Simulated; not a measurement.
# From J_ij to an ordering temperature, by hand: SrMnO3

Given the computed couplings of SrMnO3, work out by hand what they imply, and check the program's own numbers.

Program: an electronic-structure code. Level of theory: PBEsol with U = 4 eV on Mn d; plane-wave spin-polarised DFT, collinear, default PAW files, exchange couplings from one run's states. Results are calculated unless marked as measured.

**Measured values to reproduce.**

“Raman spectroscopy on cubic and hexagonal SrMnO3” (2005, arxiv:cond-mat/0509468) quotes from earlier work for SrMnO3, hexagonal (polycrystalline, synthesized in air): ordering temperature (Neel temperature) 278 K [value given with literature references in the sample description].

In doubt: warnings of the run leave room for a lower electronic state (in some of the runs), so energies may not be the lowest and differences between runs may mislead; couplings from runs with rigid moments are approximate, which bears on exchange couplings and what follows from them.

### 1. The structure

It takes space group P6_3/mmc (No. 194, hexagonal). The conventional cell has a = 5.443 Å, b = 5.443 Å, c = 9.070 Å, α = 90.00°, β = 90.00°, γ = 120.00°. Nearest to Sr lie 12 O at 2.72 to 2.84 Å. Nearest to Sr lie 12 O at 2.72 to 2.76 Å. Nearest to Mn lie 6 O at 1.87 to 1.91 Å. O has 2 Mn at 1.91 Å and 4 Sr at 2.72 to 2.84 Å nearest. Nearest to O lie 2 Mn at 1.87 Å and 4 Sr at 2.72 to 2.76 Å. Farther neighbours and most contacts between anions are not listed.

### 2. What the run gave

Input file input.yaml:

```yaml
crystal:
  lattice:
    - [5.4434, 0.0, 0.0]
    - [-2.7217, 4.714122683, 0.0]
    - [0.0, 0.0, 9.0704]
  atoms:
    - { symbol: Sr, position: [0.0, 0.0, 0.0] }
    - { symbol: Sr, position: [0.0, 0.0, 0.5] }
    - { symbol: Sr, position: [0.3333333333, 0.6666666667, 0.25] }
    - { symbol: Sr, position: [0.6666666667, 0.3333333333, 0.75] }
    - { symbol: Mn, position: [0.3333333333, 0.6666666667, 0.6122], spin: 2.6 }
    - { symbol: Mn, position: [0.6666666667, 0.3333333333, 0.1122], spin: -2.6 }
    - { symbol: Mn, position: [0.3333333333, 0.6666666667, 0.8878], spin: 2.6 }
    - { symbol: Mn, position: [0.6666666667, 0.3333333333, 0.3878], spin: -2.6 }
    - { symbol: O, position: [0.8193, 0.6386, 0.25] }
    - { symbol: O, position: [0.1807, 0.8193, 0.75] }
    - { symbol: O, position: [0.3614, 0.1807, 0.25] }
    - { symbol: O, position: [0.1807, 0.3614, 0.75] }
    - { symbol: O, position: [0.8193, 0.1807, 0.25] }
    - { symbol: O, position: [0.6386, 0.8193, 0.75] }
    - { symbol: O, position: [0.5, 0.0, 0.0] }
    - { symbol: O, position: [0.5, 0.5, 0.5] }
    - { symbol: O, position: [0.0, 0.5, 0.0] }
    - { symbol: O, position: [0.5, 0.0, 0.5] }
    - { symbol: O, position: [0.5, 0.5, 0.0] }
    - { symbol: O, position: [0.0, 0.5, 0.5] }
magnetization:
  spin_polarized: true
kpoints:
  mp_grid: { grid: [8, 8, 4] }
  band_path:
    path:
      - [0.0, 0.0, 0.0]
      - [0.5, 0.0, 0.0]
      - [0.5, 0.5, 0.0]
      - [0.0, 0.0, 0.0]
      - [0.0, 0.0, 0.5]
      - [0.5, 0.5, 0.5]
      - [0.0, 0.5, 0.0]
    npoints: 11
hamiltonian:
  xc: pbesol
  hubbard:
    sites: [{ species: Mn, l: d, u_eff: 4.0, starting_ns: occupation_matrices }]
    projectors: ortho-atomic
scf:
  occupations: { method: fermi_dirac, width: 0.02 }
  lower_state_search: "off"
output:
  write_bands: true
  eigenstates:
    nscf_kmesh: { grid: [8, 8, 4] }
    top_band: c129
    exchange_couplings: { magnetic: [{ species: Mn }] }
checkpoint:
  read: ground.run
```

Launch:

```console
> dft run input.yaml --threads 32 --pin off --max-ram 92160MiB --backend cuda --events-out ev --progress --plain --runs-dir out --max-vram 78GiB
```

Numbers of over 12 decimals in the logs are rounded to 6 here.

What it wrote:

```text
[...]
k-point 29 ↓: bands = ["-71.2248", "-71.2008", "-67.9172", "-67.8909", "-40.1775", "-40.0305", "-40.0304", "-40.0048", "-40.0048", "-39.9805", "-37.0003", "-36.7899", "-36.7898", "-36.7802", "-36.7586", "-36.7586", "-22.8784", "-22.8782", "-22.3571", "-22.3507", "-8.1412", "-8.1262", "-7.3123", "-7.3093", "-7.1351", "-7.1009", "-6.9057", "-6.8690", "-6.6952", "-6.6856", "-6.6225", "-6.6218", "-4.8333", "-4.8309", " [...]
Occupation matrices written to <dir>
[key lines of the parts left out:]
SCF converged after 15 iterations
```

It took 37 s on 1 × NVIDIA GB200 with 32 threads of Arm Neoverse V2, shared host; peak memory 6 GiB.

This run about the antiferromagnetic state, at constrained moments, gave the couplings below. The convention is E = −Σ J_ij e_i·e_j over ordered pairs of unit vectors, so every pair counts twice and J > 0 favours parallel moments. The Mn atoms that carry the moments see the same couplings, so one of them stands for all; s is +1 for neighbours whose moment is parallel in this state and −1 for opposed ones.

| distance (Å) | neighbours z | s | J (meV) |
| --- | --- | --- | --- |
| 2.50 | 1 | +1 | 2.52 |
| 3.74 | 3 | -1 | -11.4 |
| 5.44 | 6 | +1 | -0.353 |
| 5.52 | 6 | -1 | 0.302 |

Shells beyond 5.52 Å are left out: from this cut on the running sum stays, over the next shells, within 2.5 % of the sum out to 9.1 Å, so closeness to the program's value is partly built in; the exercise shows the formula.

### 3. Mean-field temperature

Replace the neighbours of one spin by their thermal mean, ⟨e_j⟩ = s_j m ẑ. Since each pair enters the energy twice, the spin feels E = −h e_z with h = 2 J₀ m and J₀ = Σ z s J. A classical unit vector in this field has m = L(h/k_BT), and the Langevin function starts as L(x) ≈ x/3. A solution with m ≠ 0 first appears where 2 J₀/(3 k_BT) = 1.

| distance (Å) | z × s × J | term (meV) | running J₀ (meV) | 2 J₀/3k_B (K) |
| --- | --- | --- | --- | --- |
| 2.50 | 1 × (+1) × (2.52) | 2.52 | 2.52 | 19.5 |
| 3.74 | 3 × (-1) × (-11.4) | 34.2 | 36.7 | 284 |
| 5.44 | 6 × (+1) × (-0.353) | -2.12 | 34.6 | 268 |
| 5.52 | 6 × (-1) × (0.302) | -1.81 | 32.8 | 254 |

With k_B = 0.08617 meV/K: T = 2 × 32.79 / (3 × 0.08617) = 254 K. The program, summing all shells, gives 257 K.

### 4. Energies of other orders

The energy of a collinear order is −Σ z s J a spin, with the signs s of that order. Summed by program over every pair out to 9.1 Å, against the free energies of self-consistent runs at a smearing of 0.02 eV (meV a magnetic atom, above «antiferro +−+−»; q in fractions of the reciprocal vectors of the smallest cell):

| typed order | from the couplings | self-consistent | largest moment (μB) |
| --- | --- | --- | --- |
| antiferro q=(0,1/2,1/2) +−+−+−−+ | 21.2 | 19.7 | 2.59 |
| antiferro q=(0,1/2,1/2) +−+−−++− | 44.0 | 43.0 | 2.60 |
| ferro ++++ | 65.0 | 67.4 | 2.63 |
| antiferro +−−+ | 74.5 | 71.6 | 2.59 |

### 5. What came out

| Item | Value |
| --- | --- |
| J₀ from the table | 32.8 meV |
| mean-field temperature by hand | 254 K |
| mean-field temperature of the program | 257 K |

The table gives J₀ = 32.8 meV and a mean-field temperature of 254 K, 1.4 % from the program's value. Summed by distance, the neighbours at 3.74 Å support the order most, with 34.2 meV. The negative terms, 2 of 4, work against the order and lower J₀ by 3.93 meV together. The couplings miss the energies of the other orders by up to 8 %; leaving out the last 1 Å of pairs moves the sums by up to 0.276 meV. Fluctuations lower the estimate: 102 K by Tyablikov, against 257 K in mean field. Possible causes of the miss against experiment: the U used is a customary value (see the range over U); classical spins order lower than quantum ones.

Caveats: The temperatures are classical; the common factor (S+1)/S = 1.7 would raise each of them, so which level comes nearest to experiment can rest on a cancellation. In sibling runs with other settings (the kind of rotation, the Hubbard U, the functional and Hund's J; 2 of 7 at rigid moments) the mean-field temperature, where this order stays the lowest by its couplings, runs from 200 to 314 K; it is not, or not firmly, in 3 (U = 0, U = 2.4 eV on Mn d and U = 4.7 eV, J = 0.7 eV on Mn d). This exercise is set only for crystals whose listed pairs give the program's mean-field value within 4 %, so that agreement is no test of the method. Temperatures are for classical spins of fixed length. The cell is a database entry; whether it is the phase that this substance takes at low temperature was not checked, so the results belong to this structure alone. The program's own search for lower states was off in the run that this rests on.

Comparison with the measured values:

| quantity | measured | mean field, by hand | Tyablikov |
| --- | --- | --- | --- |
| ordering temperature (K) | 278 | 254 (-8.7 %) | 102 (-63.4 %) |

Measured values from arxiv:cond-mat/0509468 (2005).

**Verdict.** For the ordering temperature, of the levels listed nearest comes mean field, by hand (-8.7 %) and farthest Tyablikov (-63.4 %). No cell relaxation is part of this session.

[Logs and program files are shortened in this print: banners, set-up blocks, solver, clock and traceback lines can be left out without a mark of their own.]

[Logs are printed without paths, hosts, clocks, repeated set-up lines and the standing remarks that a program may print on its own settings, such as how far it seeks lower states.]

[Hosts, paths, dates, database ids (printed as entryN), source tags and the programs' standing remarks are cut or masked in the printed files.]

[Where a cell is said to come from a database of computed structures, the database is the Materials Project.]
